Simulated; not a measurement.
# How Au (Gold, Fm-3m) expands on warming

Aim: the lattice, expansion, heat capacity and bulk modulus of Au (Gold) as it warms.

What experiment has found for this phase:
- volume expansion coefficient 42.8 1e-6/K near room temperature (given in “The thermal expansion of gold: point defect concentrations and pre-melting in a face-centred cubic metal”, 2018, pmc:5884389)

Program: an electronic-structure code. Level of theory: DFT PBEsol, scalar-relativistic, plane waves, PAW. Results are calculated unless marked as measured.

The database entry behind the starting cell differs from later determinations by our own check (0.1 to 0.3 % short, probably kX units), so it need not match the best structure at ambient conditions.

## Step 1: The starting structure

It takes space group Fm-3m (No. 225, cubic). Conventional cell: a = 4.070 Å, b = 4.070 Å, c = 4.070 Å, α = 90.00°, β = 90.00°, γ = 90.00°. Au has 12 Au at 2.88 Å nearest.

## Step 2: A first coarse run

Before spending time, one coarse run tells the gap and the pressure of the starting cell.

Contents of input.yaml:

```yaml
crystal:
  lattice:
    - [0.0, 2.035, 2.035]
    - [2.035, 0.0, 2.035]
    - [2.035, 2.035, 0.0]
  atoms:
    - { symbol: Au, position: [0.0, 0.0, 0.0] }
kpoints:
  mp_grid: { grid: [8, 8, 8] }
hamiltonian:
  xc: pbesol
scf:
  occupations: { method: gaussian, width: 0.1 }
output:
  forces: true
  stress: true
  eigenvalues: true
```

On the command line:

```bash
$ dft run input.yaml --threads 4 --pin off --max-ram 8192MiB --backend cpu --events-out ev --progress --plain --runs-dir out
```

Numbers of over 12 decimals in the logs are rounded to 6 here.

Output:

```text
Engine: dft, aarch64-unknown-linux-gnu
Pseudopotentials: kind: paw
Pseudopotential: Au, paw, valence charge 19, recommended cutoff 420 eV (normal), Au.paw
Functional definition: PBEsol
  exchange = pbesol_x
  correlation = pbesol_c
Crystal: 1 atoms, lattice volume = 16.855 Å³
Basis set: ecut = 420 eV, 331 PW (Γ), exchange–correlation on 40×40×40 points (8 copies of the dense FFT grid, shifted against one another)
Bands: 14, of which v1, the nominal top of the filled ones, is band 10 counted from 1 (9 counted from 0)
Symmetry: 48 space group operations
Space group: Fm-3m (ITA 225), of the structure as read, at distance tolerance 2.6e-5 Å
k-points: 29 of 512
Non-local potential: Au, projectors of the file, l = 0: 3, l = 1: 2, l = 2: 2, l = 3: 1
PAW form: soft (Blöchl's): semilocal exchange-correlation on the pseudo side does not see the compensation charge
PAW frozen core: Au, regenerated for the run's functional, and the local potential with it (the file was generated under x = pbe(κ = 0.804, μ = 0.219515), c = pbe(β = 0.066725))
PAW one-centre angular grid: Au, 590 points (default); XC on 64 Gauss nodes
Initial density: superposition of atomic densities (neutral atoms: chi_scale 0, normalization atom), corrected by the library's trained network
Initial wavefunctions: pseudopotential atomic-orbital guess
Functional: x = pbesol(κ = 0.804, μ = 0.123457), c = pbesol(β = 0.046)
SCF iter   1: F=—  HF=-13007.060177 eV  |F-HF|=—  |Δ(HF+E_count)|=         —  Δρ=5.62e-3  dr2=4.55e-3  ethr=1.77e-3  ⟨swp⟩=4.7  Hψ=2042  notcnv=0
preconditioner: auto → none  [insulator: Δε(μ)=0.250 eV  Ē_g=16.097 eV  σ=0.100 eV  W_gap=0.84  n_scr=8 (ndim 8)  ℏωp=30.0 eV  f_vac=0.000  D(μ)=0.64/eV (n_scr^D=0)  ε∞_Penn≈4.5]
SCF iter   2: F=—  HF=-13007.058989 eV  |F-HF|=—  |Δ(HF+E_count)|=   1.19e-3  Δρ=1.94e-3  dr2=2.83e-4  ethr=2.39e-5  ⟨swp⟩=2.3  Hψ=775  notcnv=0
SCF iter   3: F=—  HF=-13007.058914 eV  |F-HF|=—  |Δ(HF+E_count)|=   7.52e-5  Δρ=8.57e-4  dr2=2.48e-5  ethr=1.49e-6  ⟨swp⟩=2.3  Hψ=608  notcnv=0
SCF iter   4: F=—  HF=-13007.058923 eV  |F-HF|=—  |Δ(HF+E_count)|=   9.12e-6  Δρ=7.26e-5  dr2=1.26e-7  ethr=1.30e-7  ⟨swp⟩=3.0  Hψ=585  notcnv=0
iter 5 did not close the SCF: its close was put off for the readings that it lacked (scf_convergence_deferred on its scf_iter line)
SCF iter   5: F=-13007.058923 eV  HF=-13007.058923 eV  |F-HF|=1.23e-9  |Δ(HF+E_count)|=   2.86e-7  Δρ=7.17e-6  dr2=1.30e-9  ethr=6.65e-10  ⟨swp⟩=2.3  Hψ=534  notcnv=0
SCF iter   6: F=-13007.058923 eV  HF=-13007.058923 eV  |F-HF|=0.00e0  |Δ(HF+E_count)|=   1.63e-9  Δρ=6.97e-7  dr2=1.14e-11  ethr=6.85e-12  ⟨swp⟩=2.0  Hψ=1320  notcnv=0
SCF 1 converged in 6 iterations: F = -13007.058923 eV  dr2 = 1.14e-11
  greatest PAW one-centre occupation: 1.001 electrons in one spin orbital (limit 2), on the Au atom at site 0 (counted from 0), in its partial waves of l = 0
SCF converged after 6 iterations
Free energy (F): -13007.058923 eV
Harris-Foulkes:  -13007.058923 eV  (|F-HF|=0.00e0)
Internal energy: -13007.055748 eV  (E = F + TS)
E sigma→0 (E₀):  -13007.057335 eV
Entropy (-TS):   -0.003176 eV (-3.176 meV/atom)
Fermi energy:    20.716389 eV
--- Per-component energies (eV) ---
  E_band       = -205.151210
  E_kinetic    = 605.058262
  E_local      = -1689.884828  (includes V_loc(G=0)·N_el)
  E_nonlocal   = 77.653171
  E_hartree    = 720.255192
  E_xc         = -226.761993
  E_vxc        = -274.848051  (∫ρ·V_xc dr)
  E_paw        = -9565.755250  (= ΣΔE_a)
  E_vpaw       = -363.641529  (= ΣTr[D̂ρ^β])
  E_aug_tail   = 0.001451  (compensation charges beyond the density's cutoff)
  E_ewald      = -2927.931232
  E_core_change = 0.309479  (= ΣΔE_core)
  E_smearing   = -0.003176  (= −TS)
  E_closure    = -0.000000  (closes the sum)
  Σ components = -13007.058923   (vs F -13007.058923, Δ=0.00e0)
--- Forces (eV/Å), atoms counted from 1 ---
  atom   1  Au     0.00000000     0.00000000     0.00000000
  max |Σ_I F_I| component: 7.19e-32 eV/Å
--- Stress (GPa, compression-positive) ---
        2.735410      -0.000000       0.000000
        0.000000       2.735410       0.000000
        0.000000      -0.000000       2.735410
  P = ⅓ Tr σ = 2.7354 GPa (27.354 kbar)
--- Band table (eV; the first three rows and the last of 29) ---
  k-point 0: bands = [... 6 lower, 16.0241, 16.0241, 17.5912, 17.5912, 35.1556, 39.2165, 39.2165, 39.2165]
  k-point 1: bands = [... 6 lower, 16.1927, 16.1927, 17.5300, 17.5300, 35.6475, 36.6712, 39.8516, 39.8516]
  k-point 2: bands = [... 6 lower, 16.3116, 16.3116, 17.7565, 17.7565, 31.9601, 36.2522, 40.7618, 40.7618]
  k-point 28: bands = [... 6 lower, 15.5303, 17.4227, 19.1562, 25.5125, 27.0582, 27.0582, 30.2266, 43.3144]
```

The job ended after 0.31 s (4 threads of Arm Neoverse V2, shared host; peak memory 0.26 GiB; 0.61 s of CPU time).

Numbers from this step:

```yaml
pressure: 2.735 GPa
volume_per_atom: 16.85 Å³
gap_on_the_k_mesh: 0 eV
```

The start is under 2.7 GPa at this level and looks like a metal on this mesh.

## Step 3: Relaxation

The vibrations must be taken about the equilibrium of this functional, not about the starting cell, so the structure is relaxed.

input.yaml, the sections that differ from step 2:

```yaml
kpoints:
  mp_grid: { grid: [18, 18, 18] }
relax:
  adjacent_minimum: "off"
  f_tol: 0.005
  max_steps: 80
  cell: { stress_tol: 0.05 }
# crystal, hamiltonian, scf, output: as in step 2
```

Output:

```text
[...]
Crystal: 1 atoms, lattice volume = 16.855 Å³
Basis set: ecut = 420 eV, 331 PW (Γ), exchange–correlation on 40×40×40 points (8 copies of the dense FFT grid, shifted against one another)
Bands: 14, of which v1, the nominal top of the filled ones, is band 10 counted from 1 (9 counted from 0)
Symmetry: 48 space group operations
[...]
k-points: 195 of 5832
[...]
SCF iter   1: F=—  HF=-13007.101267 eV  |F-HF|=—  |Δ(HF+E_count)|=         —  Δρ=6.09e-3  dr2=5.67e-3  ethr=1.77e-3  ⟨swp⟩=4.7  Hψ=13709  notcnv=0
[...]
SCF iter   6: F=-13007.099657 eV  HF=-13007.099657 eV  |F-HF|=6.55e-11  |Δ(HF+E_count)|=  6.53e-10  Δρ=7.45e-7  dr2=7.99e-11  ethr=1.81e-11  ⟨swp⟩=2.9  Hψ=8926  notcnv=0
SCF 1 converged in 6 iterations: F = -13007.099657 eV  dr2 = 7.99e-11
[...]
relax step   1: F+E_penalty+E_count = -13007.09965658 eV  Δ(F+E_penalty+E_count) = +0.000e0 eV  max|allowed force component| = 0.000e0 eV/Å  Δτ_max = 0.0000 Å  P = +1.815 GPa  Ω = 16.855 Å³  (6 SCF iters, dr2 threshold 1.00e-7 eV, accepted)
Crystal: 1 atoms, lattice volume = 17.342 Å³
[...]
iter 1 solved again at ethr=2.90e-6 eV; its pass at ethr=3.10e-3 eV (dr2=5.50e-4 eV) is discarded
[...]
SCF iter   5: F=-13007.097399 eV  HF=-13007.097399 eV  |F-HF|=8.80e-10  |Δ(HF+E_count)|=   4.67e-8  Δρ=1.31e-5  dr2=1.11e-8  ethr=5.26e-10  ⟨swp⟩=4.1  Hψ=8794  notcnv=0
SCF 2 converged in 5 iterations: F = -13007.097399 eV  dr2 = 1.11e-8
relax step   2: F+E_penalty+E_count = -13007.09739879 eV  Δ(F+E_penalty+E_count) = +2.258e-3 eV  max|allowed force component| = 0.000e0 eV/Å  Δτ_max = 0.0000 Å  P = -3.052 GPa  Ω = 17.342 Å³  energy of the carried Pulay correction = -1.417e-4 eV  (5 SCF iters, dr2 threshold 1.00e-7 eV, rejected (line search))
Crystal: 1 atoms, lattice volume = 17.033 Å³
[...]
SCF iter   7: F=-13007.100561 eV  HF=-13007.100561 eV  |F-HF|=1.82e-12  |Δ(HF+E_count)|=  1.82e-12  Δρ=1.86e-8  dr2=3.78e-14  ethr=1.00e-12  ⟨swp⟩=4.5  Hψ=9279  notcnv=0
SCF 3 converged in 7 iterations: F = -13007.100561 eV  dr2 = 3.78e-14
relax step   3: F+E_penalty+E_count = -13007.10056117 eV  Δ(F+E_penalty+E_count) = -9.046e-4 eV  max|allowed force component| = 0.000e0 eV/Å  Δτ_max = 0.0000 Å  P = -0.076 GPa  Ω = 17.033 Å³  energy of the carried Pulay correction = -5.236e-5 eV  (7 SCF iters, accepted)
[...]
relax step   4: F+E_penalty+E_count = -13007.10056510 eV  Δ(F+E_penalty+E_count) = -3.929e-6 eV  max|allowed force component| = 0.000e0 eV/Å  Δτ_max = 0.0000 Å  P = +0.001 GPa  Ω = 17.026 Å³  energy of the carried Pulay correction = -5.018e-5 eV  (2 SCF iters, dr2 threshold 1.44e-8 eV, accepted)
[...]
SCF iter   4: F=-13007.100617 eV  HF=-13007.100617 eV  |F-HF|=1.82e-12  |Δ(HF+E_count)|=  2.04e-10  Δρ=2.12e-7  dr2=3.39e-12  ethr=1.00e-12  ⟨swp⟩=4.3  Hψ=12086  notcnv=0
SCF 5 converged in 4 iterations: F = -13007.100617 eV  dr2 = 3.39e-12
relax step   5: F+E_penalty+E_count = -13007.10061661 eV  Δ(F+E_penalty+E_count) = -5.151e-5 eV  max|allowed force component| = 0.000e0 eV/Å  Δτ_max = 0.0000 Å  P = -0.002 GPa  Ω = 17.026 Å³  stress off target by 2.12e-3 GPa  SCF on the basis re-selected at this cell (its energy is not comparable with the rows above)  (4 SCF iters)
basis re-selected at this cell: Δ(F+E_penalty+E_count) = -5.151e-5 eV, ΔP = -0.003 GPa vs the last step (what re-selecting the basis moved, of the pressure what is left beyond the Pulay correction that the steps carried, after the strain that the cell walked since its last selection, with what the two solves' SCF thresholds leave and, on support functions, any second-order correction that the steps lacked; it is no measure of the basis error at this ecutwfc). This SCF's stress stands 2.12e-3 GPa from its target on what of the cell is left free (relax.cell.stress_tol is 5.00e-2 GPa) and its largest allowed force component is 0.00e0 eV/Å (relax.f_tol is 5.00e-3 eV/Å): [rest of the remark cut]
SCF converged after 4 iterations
Free energy (F): -13007.100617 eV
[...]
Internal energy: -13007.099177 eV  (E = F + TS)
E sigma→0 (E₀):  -13007.099897 eV
Entropy (-TS):   -0.001439 eV (-1.439 meV/atom)
Fermi energy:    20.450518 eV
[...]
--- Stress (GPa, compression-positive) ---
       -0.002116      -0.000000      -0.000000
       -0.000000      -0.002116       0.000000
        0.000000       0.000000      -0.002116
  P = ⅓ Tr σ = -0.0021 GPa (-0.021 kbar)
--- Band table (eV; the first three rows and the last of 195) ---
  k-point 0: bands = [... 6 lower, 15.7914, 15.7914, 17.3297, 17.3297, 34.8891, 38.8917, 38.8917, 38.8917]
  k-point 1: bands = [... 6 lower, 15.8292, 15.8292, 17.3122, 17.3122, 35.0183, 38.1855, 39.0212, 39.0212]
  k-point 2: bands = [... 6 lower, 15.9280, 15.9280, 17.2764, 17.2764, 35.3151, 36.7210, 39.3881, 39.3881]
  k-point 194: bands = [... 6 lower, 15.6750, 17.2263, 18.8665, 25.1980, 26.0445, 27.4089, 29.8873, 42.3385]
--- Relaxed structure (4 steps of the walk, 3 accepted, 1 SCFs on fresh bases) ---
  F+E_penalty+E_count = -13007.10061661 eV   max|allowed force component| = 0.000e0 eV/Å   (the final SCF, on the basis selected at the relaxed cell)
  cell:  # Å, volume = 17.0259 Å³
    - [0, 2.041861, 2.041861]
    - [2.041861, 0, 2.041861]
    - [2.041861, 2.041861, 0]
  atoms:
    - { symbol: Au, position: [0.0, 0.0, 0.0] }
```

It took 3 s on 4 threads; peak memory 0.33 GiB; 10 s of CPU time.

Relaxation path:

```csv
step,energy less that of the first step (eV),largest force component (eV/Å),pressure (GPa),volume (Å³)
1,0.0000,0.0000,1.82,16.85
2,0.0023,0.0000,-3.05,17.34
3,-0.0009,0.0000,-0.08,17.03
4,-0.0009,0.0000,0.00,17.03
5*,-0.0010,0.0000,0.00,17.03
```

Relaxation steps marked * repeat the geometry before them on a plane-wave basis chosen anew for their cell, so energy and pressure can jump there. Relaxation step 2 was tried and not accepted.

```csv
"conventional cell, symmetrised",before,after,change
a (Å),4.070,4.084,+0.3 %
b (Å),4.070,4.084,+0.3 %
c (Å),4.070,4.084,+0.3 %
volume (Å³/atom),16.85,17.03,+1.0 %
```

Final coordinates:

```cif
data_structure
_symmetry_space_group_name_H-M 'P 1'
_symmetry_Int_Tables_number 1
_cell_length_a 2.8876
_cell_length_b 2.8876
_cell_length_c 2.8876
_cell_angle_alpha 60.000
_cell_angle_beta 60.000
_cell_angle_gamma 60.000
_cell_volume 17.03
loop_
_atom_site_label
_atom_site_type_symbol
_atom_site_fract_x
_atom_site_fract_y
_atom_site_fract_z
_atom_site_occupancy
Au1 Au 0.00000 0.00000 0.00000 1
```

Numbers from this step:

| Item | Value |
| --- | --- |
| pressure | -0.002116 GPa |
| volume per atom | 17.03 Å³ |

The relaxation ends with a pressure of 0.00 GPa.

## Step 4: Tight relaxation

The thresholds are tightened for a last relaxation ahead of the phonons, and where mesh or smearing change with them the cell follows.

Contents of input.yaml:

```yaml
crystal:
  lattice:
    - [0.0, 2.0418614719, 2.0418614719]
    - [2.0418614719, 0.0, 2.0418614719]
    - [2.0418614719, 2.0418614719, 0.0]
  atoms:
    - { symbol: Au, position: [0.0, 0.0, 0.0] }
kpoints:
  mp_grid: { grid: [20, 20, 20] }
hamiltonian:
  xc: pbesol
scf:
  occupations: { method: methfessel_paxton, width: 0.2 }
output:
  forces: true
  stress: true
  eigenvalues: true
relax:
  adjacent_minimum: "off"
  f_tol: 0.001
  max_steps: 60
  cell: { stress_tol: 0.01 }
```

Output:

```text
[...]
Crystal: 1 atoms, lattice volume = 17.026 Å³
Basis set: ecut = 420 eV, 331 PW (Γ), exchange–correlation on 40×40×40 points (8 copies of the dense FFT grid, shifted against one another)
Bands: 14, of which v1, the nominal top of the filled ones, is band 10 counted from 1 (9 counted from 0)
Symmetry: 48 space group operations
[...]
k-points: 256 of 8000
[...]
k-point 2: bands = [... 6 lower, 15.9091, 15.9091, 17.2873, 17.2873, 35.2636, 37.0376, 39.3047, 39.3047]
  k-point 255: bands = [... 6 lower, 15.3131, 17.1721, 18.8714, 25.1786, 26.7452, 26.7452, 29.8828, 42.9579]
--- Relaxed structure (3 steps of the walk, 2 accepted, 1 SCFs on fresh bases) ---
[...]
cell:  # Å, volume = 17.0226 Å³
    - [0, 2.041730, 2.041730]
    - [2.041730, 0.0, 2.041730]
    - [2.041730, 2.041730, 0]
  atoms:
    - { symbol: Au, position: [0.0, 0.0, 0.0] }
[key lines of the parts left out:]
SCF converged after 2 iterations
Free energy (F): -13007.099826 eV
Fermi energy:    20.447540 eV
P = ⅓ Tr σ = -0.0000 GPa (-0.000 kbar)
```

It took 3 s on 4 threads; peak memory 0.35 GiB; 10 s of CPU time.

Little changed from the start: no atom moved by 0.005 Å and no cell edge by 0.1 %.

This step gave:

```
pressure        : -4.83e-5 GPa
volume per atom : 17.02 Å³
```

The residual pressure is -4.8e-5 GPa, small enough for phonons.

[end of part 1 of 5]

[Logs are printed without paths, hosts, clocks, repeated set-up lines and the standing remarks that a program may print on its own settings, such as how far it seeks lower states.]

[Hosts, paths, dates, database ids (printed as entryN), source tags and the programs' standing remarks are cut or masked in the printed files.]

[A step with changed settings may run another functional than the one named; its input shows which.]
